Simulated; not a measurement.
# Collinear magnetic orders of FeH2O2, part 2 of 2

Wanted: the moments of FeH2O2 and the energy of each order that was tried.

Plane-wave spin-polarised DFT; first run at LDA with U = 4.5 eV on Fe d; each input names its own settings.

So far, largest site moment (μB): step 2 (order 1, typed as ferro +) 3.46; step 3 (order 2, typed as antiferro q=(0,1/2,1/2) +−) 3.45; step 4 (start 3: antiferro q=(0,1/2,0) +−) 3.45; step 5 (order 4, typed as antiferro q=(0,0,1/2) +−) 3.46.

### 6. Run 5 (ferro +)

Level of this step: LDA with U = 4.5 eV on Fe d; plane-wave spin-polarised DFT, collinear, default PAW files, self-consistent single point.

The same order again, its shells started from the orbital state of the lowest run.

input.yaml

```yaml
crystal:
  lattice:
    - [3.2433433422, 0.0, 0.0]
    - [-1.6216716711, 2.8088177275, 0.0]
    - [0.0, 0.0, 4.4856041235]
  atoms:
    - { symbol: Fe, position: [0.0, 0.0, 0.0], spin: 4.0 }
    - { symbol: H, position: [0.33333333, 0.66666667, 0.55685685] }
    - { symbol: H, position: [0.66666667, 0.33333333, 0.44314315] }
    - { symbol: O, position: [0.33333333, 0.66666667, 0.77231656] }
    - { symbol: O, position: [0.66666667, 0.33333333, 0.22768344] }
magnetization:
  spin_polarized: true
kpoints:
  mp_grid: { grid: [10, 10, 6] }
hamiltonian:
  xc: lda
  hubbard:
    occupation_matrices:
      a0_more:
        matrix:
          - [0.9958, 0.0, 0.0, 0.0, 0.0]
          - [0.0, 0.9971, 0.0, 0.0, 0.001]
          - [0.0, 0.0, 0.9971, 0.001, 0.0]
          - [0.0, 0.0, 0.001, 0.9969, 0.0]
          - [0.0, 0.001, 0.0, 0.0, 0.9969]
      a0_less:
        matrix:
          - [0.9819, 0.0, 0.0, 0.0, 0.0]
          - [0.0, 0.0862, 0.0, 0.0, -0.0478]
          - [0.0, 0.0, 0.0862, -0.0478, 0.0]
          - [0.0, 0.0, -0.0478, 0.0732, 0.0]
          - [0.0, -0.0478, 0.0, 0.0, 0.0732]
    sites:
      - { site: 0, l: d, u_eff: 4.5, starting_ns: [{ spin: up, occupation_matrix: a0_more }, { spin: down, occupation_matrix: a0_less }] }
    projectors: ortho-atomic
scf:
  occupations: { method: fermi_dirac, width: 0.1 }
  lower_state_search: "off"
checkpoint:
  write: ground.run
  compress: false
  write_wavefunctions: false
  write_every: 100000
```

Started as:

```console
$ dft run input.yaml --threads 4 --pin off --max-ram 8192MiB --backend cpu --events-out ev --progress --plain --runs-dir out
```

Numbers of over 12 decimals in the logs are rounded to 6 here.

Output:

```text
[...]
Crystal: 5 atoms, lattice volume = 40.864 Å³
Basis set: ecut = 420 eV, 795 PW (Γ)
Bands: 22, of which v1, the nominal top of the filled ones, is band 15 counted from 1 (14 counted from 0)
Symmetry: 12 space group operations
[...]
k-points: 72 of 600
[...]
Starting moments: Σ|m| = 4 μB on 1 of 5 sites
[...]
Free energy (F): -5559.861047 eV
[...]
Internal energy: -5559.861047 eV  (E = F + TS)
E sigma→0 (E₀):  -5559.861047 eV
Entropy (-TS):   -0.000001 eV (-0.000 meV/atom)
Fermi energy:    7.931266 eV
[...]
--- Specified on-site occupations, and those of the state reported ---
  electrons in the specified blocks: 6.2845 specified, 6.2858 found
[...]
Occupation matrices written to <dir>
[key lines of the parts left out:]
SCF converged after 12 iterations
Magnetization: 4.0000 μB (17.0000 up, 13.0000 down)
```

The job ended after 2.9 s (4 threads of Arm Neoverse V1, shared host; peak memory 0.39 GiB; 9.9 s of CPU time).

The run ends ferromagnetic, with moments up to 3.46 μB.

It ends on the same state as the earlier run of this order.

### 7. Order 6, typed as antiferro q=(0,1/2,0) +−

An open shell under U can end in several orbital states, so this order is run again from the occupation matrices of the lowest run so far.

input.yaml

```yaml
crystal:
  lattice:
    - [3.2433433422, 0.0, 0.0]
    - [-3.2433433422, 5.617635455, 0.0]
    - [0.0, 0.0, 4.4856041235]
  atoms:
    - { symbol: Fe, position: [0.0, 0.0, 0.0], spin: 4.0 }
    - { symbol: Fe, position: [0.0, 0.5, 0.0], spin: -4.0 }
    - { symbol: H, position: [0.33333333, 0.333333335, 0.55685685] }
    - { symbol: H, position: [0.33333333, 0.833333335, 0.55685685] }
    - { symbol: H, position: [0.66666667, 0.166666665, 0.44314315] }
    - { symbol: H, position: [0.66666667, 0.666666665, 0.44314315] }
    - { symbol: O, position: [0.33333333, 0.333333335, 0.77231656] }
    - { symbol: O, position: [0.33333333, 0.833333335, 0.77231656] }
    - { symbol: O, position: [0.66666667, 0.166666665, 0.22768344] }
    - { symbol: O, position: [0.66666667, 0.666666665, 0.22768344] }
magnetization:
  spin_polarized: true
kpoints:
  mp_grid: { grid: [10, 5, 6] }
hamiltonian:
  xc: lda
  hubbard:
    occupation_matrices:
      a0_more:
        matrix:
          - [0.9958, 0.0, 0.0, 0.0, 0.0]
          - [0.0, 0.9971, 0.0, 0.0, 0.001]
          - [0.0, 0.0, 0.9971, 0.001, 0.0]
          - [0.0, 0.0, 0.001, 0.9969, 0.0]
          - [0.0, 0.001, 0.0, 0.0, 0.9969]
      a0_less:
        matrix:
          - [0.9819, 0.0, 0.0, 0.0, 0.0]
          - [0.0, 0.0862, 0.0, 0.0, -0.0478]
          - [0.0, 0.0, 0.0862, -0.0478, 0.0]
          - [0.0, 0.0, -0.0478, 0.0732, 0.0]
          - [0.0, -0.0478, 0.0, 0.0, 0.0732]
    sites:
      - { site: 0, l: d, u_eff: 4.5, starting_ns: [{ spin: up, occupation_matrix: a0_more }, { spin: down, occupation_matrix: a0_less }] }
      - { site: 1, l: d, u_eff: 4.5, starting_ns: [{ spin: up, occupation_matrix: a0_less }, { spin: down, occupation_matrix: a0_more }] }
    projectors: ortho-atomic
scf:
  occupations: { method: fermi_dirac, width: 0.1 }
  lower_state_search: "off"
checkpoint:
  write: ground.run
  compress: false
  write_wavefunctions: false
  write_every: 100000
```

Output:

```text
[...]
Crystal: 10 atoms, lattice volume = 81.727 Å³
Basis set: ecut = 420 eV, 1595 PW (Γ)
Bands: 44, of which v1, the nominal top of the filled ones, is band 30 counted from 1 (29 counted from 0)
Symmetry: 4 space group operations
[...]
k-points: 96 of 300
[...]
Starting moments: Σ|m| = 8 μB on 2 of 10 sites
[...]
Free energy (F): -11119.721818 eV
[...]
Internal energy: -11119.721817 eV  (E = F + TS)
E sigma→0 (E₀):  -11119.721817 eV
Entropy (-TS):   -0.000001 eV (-0.000 meV/atom)
Fermi energy:    7.981417 eV
[...]
--- Specified on-site occupations, and those of the state reported ---
  electrons in the specified blocks: 12.5690 specified, 12.5761 found
[...]
Occupation matrices written to <dir>
[key lines of the parts left out:]
SCF converged after 22 iterations
Magnetization: -0.0000 μB (30.0000 up, 30.0000 down)
```

The job ended after 28 s (4 threads; peak memory 0.83 GiB; 1.7 min of CPU time).

The run ends antiferromagnetic, with moments up to 3.45 μB.

It ends on the same state as the earlier run of this order.

### 8. Run 7 (antiferro q=(0,1/2,1/2) +−)

An open shell under U can end in several orbital states, so this order is run again from the occupation matrices of the lowest run so far.

input.yaml, the sections that differ from step 7:

```yaml
crystal:
  lattice:
    - [3.2433433422, 0.0, 0.0]
    - [-3.2433433422, 5.617635455, 0.0]
    - [-1.6216716711, 2.8088177275, 4.4856041235]
  atoms:
    - { symbol: Fe, position: [0.0, 0.0, 0.0], spin: 4.0 }
    - { symbol: Fe, position: [0.0, 0.5, 0.0], spin: -4.0 }
    - { symbol: H, position: [0.33333333, 0.05490491, 0.55685685] }
    - { symbol: H, position: [0.33333333, 0.55490491, 0.55685685] }
    - { symbol: H, position: [0.66666667, 0.94509509, 0.44314315] }
    - { symbol: H, position: [0.66666667, 0.44509509, 0.44314315] }
    - { symbol: O, position: [0.33333333, 0.947175055, 0.77231656] }
    - { symbol: O, position: [0.33333333, 0.447175055, 0.77231656] }
    - { symbol: O, position: [0.66666667, 0.052824945, 0.22768344] }
    - { symbol: O, position: [0.66666667, 0.552824945, 0.22768344] }
kpoints:
  mp_grid: { grid: [9, 9, 9] }
# magnetization, hamiltonian, scf, checkpoint: as in step 7
```

Output:

```text
[...]
Crystal: 10 atoms, lattice volume = 81.727 Å³
Basis set: ecut = 420 eV, 1583 PW (Γ)
Bands: 44, of which v1, the nominal top of the filled ones, is band 30 counted from 1 (29 counted from 0)
Symmetry: 4 space group operations
[...]
k-points: 205 of 729
[...]
Starting moments: Σ|m| = 8 μB on 2 of 10 sites
[...]
Free energy (F): -11119.720934 eV
[...]
Internal energy: -11119.720934 eV  (E = F + TS)
E sigma→0 (E₀):  -11119.720934 eV
Entropy (-TS):   -0.000001 eV (-0.000 meV/atom)
Fermi energy:    7.995661 eV
[...]
--- Specified on-site occupations, and those of the state reported ---
  electrons in the specified blocks: 12.5690 specified, 12.5759 found
[...]
Occupation matrices written to <dir>
[key lines of the parts left out:]
SCF converged after 21 iterations
Magnetization: 0.0000 μB (30.0000 up, 30.0000 down)
```

It took 50 s on 4 threads; peak memory 1.3 GiB.

The run ends antiferromagnetic, with moments up to 3.45 μB, 0.116 meV an atom above the first run in free energy.

It ends on the same state as the earlier run of this order.

### 9. Energies of the orders

Lowest of the starts tried; no proof of the ground state. Ranking, by row:

```csv
typed order,final state,order kept,energy over the lowest (meV an atom),energy (meV a magnetic atom),largest moment (μB),net moment (μB a cell),atoms
"antiferro q=(0,0,1/2) +-",antiferromagnetic,yes,0,0,3.462,0,10
ferro +,ferromagnetic,yes,0.285,1.426,3.463,4,5
"antiferro q=(0,1/2,0) +-",antiferromagnetic,yes,0.313,1.565,3.453,0,10
"antiferro q=(0,1/2,1/2) +-",antiferromagnetic,yes,0.401,2.006,3.454,0,10
```

### 10. Do the couplings give these energies?

Couplings from a run on the lowest state (constrained moments), the nearest shells, then any above a tenth of the largest J:

```csv
pair,distance (Å),mean J (meV),range within the shell (meV)
Fe–Fe,3.24,0.100,0
Fe–Fe,4.49,-0.0161,0
Fe–Fe,5.54,-0.00608,0
Fe–Fe,5.62,0.0210,0
Fe–Fe,6.49,-0.130,0
Fe–Fe,7.19,-0.0505,0.096
Fe–Fe,7.89,-3.0e-4,0
Fe–Fe,8.58,1.6e-4,0
```

With E = −Σ J e·e over ordered pairs, summed pair by pair out to 11.24 Å, the orders cost (meV a magnetic atom):

```csv
typed order,self-consistent,from the couplings
"antiferro q=(0,0,1/2) +-",0.0,0.0
ferro +,1.4,1.5
"antiferro q=(0,1/2,0) +-",1.6,1.5
"antiferro q=(0,1/2,1/2) +-",2.0,1.9
```

### 11. Results

| Property | Result |
| --- | --- |
| lowest state found | antiferromagnetic (typed antiferro q=(0,0,1/2) +−) |
| largest site moment in that state | 3.46 μB |
| net moment a cell in that state | 0 μB |
| next state | ferromagnetic, 1.43 meV a magnetic atom higher |

What this shows: Of the runs that finished, the antiferromagnetic state from the start «antiferro q=(0,0,1/2) +−» lies lowest, with moments up to 3.46 μB, 1.4 meV a magnetic atom below the next, a ferromagnetic state. The two lowest states lie so close that the mesh, the functional or spin–orbit coupling could swap them. The moments on Fe change by no more than 1 % between the orders, so they keep their size. A coupling run on the lowest state with moments reads a negative rotation (-0.16 meV a cell at q = (0.10, 0.20, 0.33) of its cell, a point of a coarse mesh), so another order, collinear or not, may lie lower; for orders in the ranking the self-consistent energies outweigh this reading. The couplings rank the orders as the self-consistent runs do; the largest miss is 0.139 meV, on an order at 2.01 meV.

**Limits.** The k meshes of the cells are not all equivalent, which blurs small differences. Only 4 distinct collinear end states were compared; further patterns, canted and longer-period orders are not in the ranking. The cell is a computed entry of a database, at its computed volume; whether it is the phase that this substance takes at low temperature was not checked, so the results belong to this structure alone. The program's own search for lower states was off in the run that this rests on.

[Logs and program files are shortened in this print: banners, set-up blocks, solver, clock and traceback lines can be left out without a mark of their own.]

[Logs are printed without paths, hosts, clocks, repeated set-up lines and the standing remarks that a program may print on its own settings, such as how far it seeks lower states.]

[Hosts, paths, dates, database ids (printed as entryN), source tags and the programs' standing remarks are cut or masked in the printed files.]

[Where a cell is said to come from a database of computed structures, the database is the Materials Project.]
